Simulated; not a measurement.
# V_O (+2) in a 128-atom cell of ZnO (P6_3mc)

How does the lattice of ZnO (P6_3mc) respond to V_O at charge +2, and which states lie at the filling edge? The model is a cell of 128 host atoms with 1 O taken out.

Method: plane-wave PAW DFT, PBEsol and HSE06 form with 0.375 exact exchange; relaxation and single points of a defect supercell at fixed charge in a uniform background.

Most raw output is cut from this account.

## 1. The structure

The cell holds 127 atoms: 64 Zn and 63 O. Cell: a = 15.357 Å, b = 15.357 Å, c = 12.301 Å, α = 125.3°, β = 125.3°, γ = 94.3°. It derives from ZnO (space group P6_3mc). Nearest the centre at fractional (0.553, 0.387, 0.500): Zn8 at 1.98 Å, Zn116 at 1.98 Å, Zn86 at 1.98 Å, Zn20 at 1.99 Å, O15 at 3.22 Å, O93 at 3.22 Å, O92 at 3.22 Å, O78 at 3.22 Å. The cell carries charge +2.

Known beforehand: the electronic dielectric constant, (5.35, 5.35, 5.38), and the static one, (10.39, 10.39, 11.40), computed on the host (DFPT, PBEsol).

The cell's shortest repeat is 12.3 Å.

## 2. Relaxing the atoms, PBEsol

Each atom starts 0.05 Å or so off its site in a random direction: a symmetric start keeps its symmetry, and would miss off-centre moves and Jahn–Teller distortions. Forces are taken at one point at (¼, ¼, ¼). The cell holds 2 electrons fewer than the neutral one, with a uniform background that keeps it neutral on the whole.

Contents of qp2.relax/input.yaml:

```yaml
crystal:
  lattice:
    - [-4.87506331, 2.81461911, 5.22188359]
    - [4.87506331, -2.81461911, 5.22188359]
    - [1.6250211, 2.81461911, -5.22188359]
  atoms:
    - { symbol: Zn, position: [0.416613, 0.08328, 0.0] }
    - { symbol: Zn, position: [0.416613, 0.58328, 0.5] }
    - { symbol: Zn, position: [0.916613, 0.08328, 0.5] }
    - { symbol: Zn, position: [0.916613, 0.58328, 0.0] }
    - { symbol: Zn, position: [0.33328, 0.166613, 0.5] }
    - { symbol: Zn, position: [0.33328, 0.666613, 0.0] }
    - { symbol: Zn, position: [0.83328, 0.166613, 0.0] }
    - { symbol: Zn, position: [0.83328, 0.666613, 0.5] }
    - { symbol: O, position: [0.106875, 0.273542, 0.5] }
    - { symbol: O, position: [0.106875, 0.773542, 0.0] }
    - { symbol: O, position: [0.606875, 0.273542, 0.0] }
    - { symbol: O, position: [0.606875, 0.773542, 0.5] }
    - { symbol: O, position: [0.023542, 0.356875, 0.0] }
    - { symbol: O, position: [0.023542, 0.856875, 0.5] }
    - { symbol: O, position: [0.523542, 0.356875, 0.5] }
    - { symbol: O, position: [0.523542, 0.856875, 0.0] }
  supercell: [2, 2, 2]
  defects: [{ vacancy: 89 }]
total_charge: 2
basis:
  ecutwfc: 420
  xc_grid: 2
hamiltonian:
  xc: pbesol
kpoints:
  mp_grid: { grid: [1, 1, 1], shift: [0.25, 0.25, 0.25] }
scf:
  occupations: { method: fixed }
  max_iter: 60
output:
  forces: true
  charged_corrections:
    epsilon: [5.35, 5.35, 5.38]
    static_epsilon: [10.39, 10.39, 11.4]
    defect_position: [0.553438, 0.386771, 0.5]
relax:
  f_tol: 0.02
  max_steps: 60
  random_displacement: { amplitude: 0.05, seed: 13 }
checkpoint:
  write: "../qp2.relax.run"
  compress: false
  write_wavefunctions: true
  write_every: 100000
```

The run is started by

```console
> dft run input.yaml --threads 10 --pin off --max-ram 65945MiB --backend cuda --events-out ev --progress --plain --runs-dir out
```

Run time: 11 s. Hardware: 1 × NVIDIA H100 80GB HBM3 with 10 threads of AMD EPYC 7R13 (Zen 3), shared host; peak memory 2.5 GiB; 26 s of CPU time.

The steps of the relaxation:

| step | energy less that of the first step (eV) | largest force component (eV/Å) |
| --- | --- | --- |
| 1 | 0.0000 | 1.2959 |
| 2 | -1.4384 | 1.0672 |
| 3 | -2.7183 | 0.4071 |
| 4 | -2.9323 | 0.0970 |
| 5 | -2.9504 | 0.0189 |
| 6 | -2.9504 | 0.0189 |

The atoms that moved most (Å, from the sites as typed, ahead of the random displacement, the mean shift of all atoms taken out):

| atom | dx | dy | dz | length |
| --- | --- | --- | --- | --- |
| Zn20 | -0.004 | 0.003 | -0.527 | 0.527 |
| Zn116 | 0.399 | 0.222 | 0.147 | 0.480 |
| Zn8 | 0.007 | -0.456 | 0.147 | 0.479 |
| Zn86 | -0.392 | 0.226 | 0.145 | 0.476 |
| Zn23 | -0.054 | 0.032 | -0.059 | 0.087 |
| O27 | 0.003 | -0.002 | 0.083 | 0.083 |
| Zn24 | 0.060 | 0.025 | -0.048 | 0.080 |
| Zn5 | 0.008 | -0.064 | -0.048 | 0.080 |

The largest force component ends at 0.0189 eV/Å, within the tolerance of 0.02 eV/Å. The energy fell by 2.95 eV, counted from the randomly displaced start.

The atoms nearest to the centre after the run:

| atom | distance (Å) |
| --- | --- |
| Zn86 | 2.453 |
| Zn8 | 2.455 |
| Zn116 | 2.461 |
| Zn20 | 2.513 |
| O15 | 3.225 |
| O78 | 3.226 |
| O95 | 3.227 |
| O93 | 3.229 |
| O126 | 3.229 |
| Zn112 | 3.235 |
| O92 | 3.236 |
| O73 | 3.263 |
| O11 | 3.266 |
| O91 | 3.266 |
| O12 | 3.268 |
| O120 | 3.272 |

## 3. Levels and charges at this geometry

The relaxed structure is kept and the sampling changed to a 2×2×2 shifted mesh. This run also reports how far each state near the gap is spread.

The sampling is now a 2×2×2 shifted mesh.

Contents of qp2.semi/input.yaml:

```yaml
crystal:
  checkpoint: "../qp2.relax.run"
  host: checkpoint
total_charge: 2
basis:
  ecutwfc: 420
  xc_grid: 2
hamiltonian:
  xc: pbesol
kpoints:
  mp_grid: { grid: [2, 2, 2], shift: [0.5, 0.5, 0.5] }
scf:
  occupations: { method: fixed }
  max_iter: 60
output:
  forces: true
  charged_corrections:
    epsilon: [5.35, 5.35, 5.38]
    static_epsilon: [10.39, 10.39, 11.4]
    defect_position: [0.553438, 0.386771, 0.5]
  eigenvalues: true
  eigenstates: { localisation: true }
  populations: true
checkpoint:
  read: "../qp2.relax.run"
  write: "../qp2.semi.run"
  compress: false
  write_wavefunctions: false
  write_every: 100000
```

Wall time 14 s (1 × NVIDIA H100 80GB HBM3 with 10 threads); peak memory 3.8 GiB; 91 s of CPU time.

Under PBEsol at a 2×2×2 shifted mesh the largest force component on this structure is 0.02 eV/Å.

From eigenstates.tsv, first k-point; energies on the run's zero. The participation number counts the atoms that a state is spread over, of 127; bands count from 0.

| spin | band | energy (eV) | occupation | participation | largest share on | share |
| --- | --- | --- | --- | --- | --- | --- |
| both | 566 | 6.577 | 2.00 | 86.5 | O43 | 0.03 |
| both | 567 | 6.635 | 2.00 | 71.2 | O47 | 0.03 |
| both | 568 | 6.714 | 2.00 | 87.4 | O58 | 0.03 |
| both | 569 | 6.777 | 2.00 | 90.7 | O47 | 0.02 |
| both | 570 | 6.786 | 2.00 | 68.0 | O122 | 0.03 |
| both | 571 | 6.881 | 2.00 | 66.3 | O26 | 0.03 |
| both | 572 | 8.707 | 0.00 | 71.8 | Zn8 | 0.04 |
| both | 573 | 8.862 | 0.00 | 109.7 | Zn86 | 0.02 |
| both | 574 | 9.545 | 0.00 | 47.7 | Zn86 | 0.06 |
| both | 575 | 9.791 | 0.00 | 99.9 | Zn116 | 0.03 |
| both | 576 | 9.960 | 0.00 | 98.0 | O58 | 0.02 |

Under PBEsol at the first k-point of a 2×2×2 shifted mesh, the highest filled state is spread over 66 of 127 atoms, and the lowest empty one, 1.83 eV above it, is spread over 72 of 127 atoms.

Valence electrons by atom (Löwdin), nearest atoms first, with the excess over far atoms of the same element, which can also hold differences between inequivalent host sites (the log counts sites from 0):

| atom | distance from the centre (Å) | electrons | excess |
| --- | --- | --- | --- |
| Zn86 | 2.45 | 10.619 | 0.041 |
| Zn8 | 2.45 | 10.619 | 0.041 |
| Zn116 | 2.46 | 10.619 | 0.041 |
| Zn20 | 2.51 | 10.614 | 0.036 |
| O15 | 3.22 | 7.228 | -0.004 |
| O78 | 3.23 | 7.226 | -0.006 |
| O95 | 3.23 | 7.226 | -0.006 |
| O93 | 3.23 | 7.228 | -0.004 |

## 4. Relaxing the atoms, HSE06 form with 0.375 exact exchange

A change of functional changes the forces, most of all where a carrier localises, so the structure is relaxed again under HSE06 form with 0.375 exact exchange.

The sampling is now the zone centre alone.

Contents of qp2.hrelax/input.yaml:

```yaml
crystal:
  checkpoint: "../qp2.relax.run"
  host: checkpoint
total_charge: 2
basis:
  ecutwfc: 420
  xc_grid: 2
hamiltonian:
  xc: { preset: hse06, exx: 0.375 }
kpoints:
  mp_grid: { grid: [1, 1, 1] }
scf:
  occupations: { method: fixed }
  max_iter: 60
output:
  forces: true
  charged_corrections:
    epsilon: [5.35, 5.35, 5.38]
    static_epsilon: [10.39, 10.39, 11.4]
    defect_position: [0.553438, 0.386771, 0.5]
relax:
  f_tol: 0.02
  max_steps: 40
  escape_saddle: false
checkpoint:
  read: "../qp2.relax.run"
  write: "../qp2.hrelax.run"
  compress: false
  write_wavefunctions: true
  write_every: 100000
```

Elapsed: 59 s, on 1 × NVIDIA H100 80GB HBM3 with 10 threads; peak memory 3.4 GiB; 3.1 min of CPU time.

Relaxation path:

| step | energy less that of the first step (eV) | largest force component (eV/Å) |
| --- | --- | --- |
| 1 | 0.0000 | 0.1605 |
| 2 | -0.0112 | 0.0853 |
| 3 | -0.0150 | 0.0431 |
| 4 | -0.0170 | 0.0126 |
| 5 | -0.0170 | 0.0126 |

The atoms that moved most (Å):

| atom | dx | dy | dz | length |
| --- | --- | --- | --- | --- |
| Zn20 | 0.003 | -0.002 | -0.055 | 0.056 |
| O27 | -0.001 | 0.001 | 0.018 | 0.018 |
| Zn23 | -0.011 | 0.006 | -0.010 | 0.015 |
| O120 | -0.008 | 0.009 | 0.006 | 0.013 |
| Zn112 | 0.002 | -0.001 | 0.013 | 0.013 |
| O12 | -0.011 | 0.001 | 0.006 | 0.013 |
| Zn5 | -0.002 | -0.009 | -0.009 | 0.013 |
| Zn24 | 0.006 | 0.006 | -0.009 | 0.013 |

The largest force component ends at 0.0126 eV/Å, within the tolerance of 0.02 eV/Å. The energy fell by 0.02 eV.

Neighbours of the ideal centre at the end:

| atom | distance (Å) |
| --- | --- |
| Zn8 | 2.455 |
| Zn86 | 2.460 |
| Zn116 | 2.461 |
| Zn20 | 2.568 |
| O95 | 3.223 |
| O78 | 3.224 |
| O126 | 3.228 |
| O15 | 3.232 |
| O93 | 3.236 |
| O92 | 3.241 |
| Zn112 | 3.248 |
| O12 | 3.261 |
| O73 | 3.261 |
| O11 | 3.263 |
| O120 | 3.264 |
| O91 | 3.265 |

## 5. Single point on the relaxed structure

This run also reports how far each state near the gap is spread.

Contents of qp2.hyb/input.yaml:

```yaml
crystal:
  checkpoint: "../qp2.hrelax.run"
  host: checkpoint
total_charge: 2
basis:
  ecutwfc: 420
  xc_grid: 2
hamiltonian:
  xc: { preset: hse06, exx: 0.375 }
kpoints:
  mp_grid: { grid: [1, 1, 1] }
scf:
  occupations: { method: fixed }
  max_iter: 60
output:
  forces: true
  charged_corrections:
    epsilon: [5.35, 5.35, 5.38]
    static_epsilon: [10.39, 10.39, 11.4]
    defect_position: [0.553438, 0.386771, 0.5]
  eigenvalues: true
  eigenstates: { localisation: true }
  populations: true
checkpoint:
  read: "../qp2.hrelax.run"
  write: "../qp2.hyb.run"
  compress: false
  write_wavefunctions: false
  write_every: 100000
```

Run time: 22 s. Hardware: 1 × NVIDIA H100 80GB HBM3 with 10 threads; peak memory 3.4 GiB.

Under HSE06 form with 0.375 exact exchange at the zone centre alone, the highest filled state is spread over 80 of 127 atoms, and the lowest empty one, 3.30 eV above it, is spread over 103 of 127 atoms.

## 6. Single point on the relaxed structure

The energy is taken again at one point at (¼, ¼, ¼), on the same structure.

The sampling is now one point at (¼, ¼, ¼).

qp2.hybq/input.yaml, as its differences from qp2.hyb/input.yaml of step 5:

```diff
@@ -10,3 +10,3 @@
 kpoints:
-  mp_grid: { grid: [1, 1, 1] }
+  mp_grid: { grid: [1, 1, 1], shift: [0.25, 0.25, 0.25] }
 scf:
@@ -21,7 +21,5 @@
   eigenvalues: true
-  eigenstates: { localisation: true }
-  populations: true
 checkpoint:
   read: "../qp2.hrelax.run"
-  write: "../qp2.hyb.run"
+  write: "../qp2.hybq.run"
   compress: false
```

Wall time 39 s (1 × NVIDIA H100 80GB HBM3 with 10 threads); peak memory 6.2 GiB; 2.1 min of CPU time.

Under HSE06 form with 0.375 exact exchange at one point at (¼, ¼, ¼) the largest force component on this structure is 0.02 eV/Å. Filled and empty levels lie 4.26 eV apart.

From the caveats of place-levels on the HSE06 form with 0.375 exact exchange run of this state at one point at (¼, ¼, ¼), each cut to its opening words:

- charge +2: how wide its charge is, is not read beside other atoms or cores, and a band state would take no correction
- charge +2: its displacements don't fall off away from the defect: farther atoms stand 0.017 Å off the host's places

## 7. Outcome

* charge: +2
* total moment: none, the run has no spin polarisation
* energy gained in the first finished relaxation of this state as set up: 2.95 eV, from the randomly displaced start
* largest displacement from the ideal sites (HSE06 form with 0.375 exact exchange): 0.58 Å, counted against the far atoms
* atoms nearest to the centre (HSE06 form with 0.375 exact exchange): Zn 2.45, Zn 2.46, Zn 2.46, Zn 2.57, O 3.22, O 3.22, O 3.23, O 3.23, O 3.24, O 3.24, Zn 3.25, O 3.26, O 3.26, O 3.26 Å
* correction by place-levels, image charge and alignment (HSE06 form with 0.375 exact exchange): 0.57 eV
* highest filled state at the first k-point (PBEsol, 2×2×2 shifted mesh): spread over 66 of 127 atoms
* lowest empty state at the first k-point (PBEsol, 2×2×2 shifted mesh): 1.83 eV above it, spread over 72 of 127 atoms
* highest filled state at the first k-point (HSE06 form with 0.375 exact exchange, zone centre alone): spread over 80 of 127 atoms
* lowest empty state at the first k-point (HSE06 form with 0.375 exact exchange, zone centre alone): 3.30 eV above it, spread over 103 of 127 atoms

In words: At charge +2 the cell relaxes by 2.95 eV from its start (a figure that depends in part on that start) in its first finished relaxation; after the last one (HSE06 form with 0.375 exact exchange) atoms stand up to 0.58 Å from the ideal sites; at the first k-point (PBEsol, 2×2×2 shifted mesh) the highest filled state is spread over 66 of 127 atoms and the lowest empty one lies 1.83 eV above it. place-levels (HSE06 form with 0.375 exact exchange) holds charge +2 at 0 μB, and puts (+2/+1) at 2.69 eV (no change of the lowest state) above the valence top, with a gap of 3.40 eV. The energy fell by 2.950 eV from the randomly displaced start; against the sites as typed, Zn20 ends farthest off, by 0.53 Å, once the mean shift is taken out. Under HSE06 form with 0.375 exact exchange, from the first step to the last the energy fell by 0.017 eV, and the largest move was 0.06 Å (Zn20). Keep in mind (HSE06 form with 0.375 exact exchange results): sampling at the zone centre alone can move energies of charged and open-shell states by tenths of an eV or more in cells of this size.

[Logs are printed without paths, hosts, clocks, repeated set-up lines and the standing remarks that a program may print on its own settings, such as how far it seeks lower states.]

[Hosts, paths, dates, database ids (printed as entryN), source tags and the programs' standing remarks are cut or masked in the printed files.]

[A defect's name tells the site on which it was built; relaxed atoms can leave that site.]

[For some hosts the program warned that the k-mesh of the response run may be too coarse for force constants and the static dielectric constant; such warnings are not shown here.]
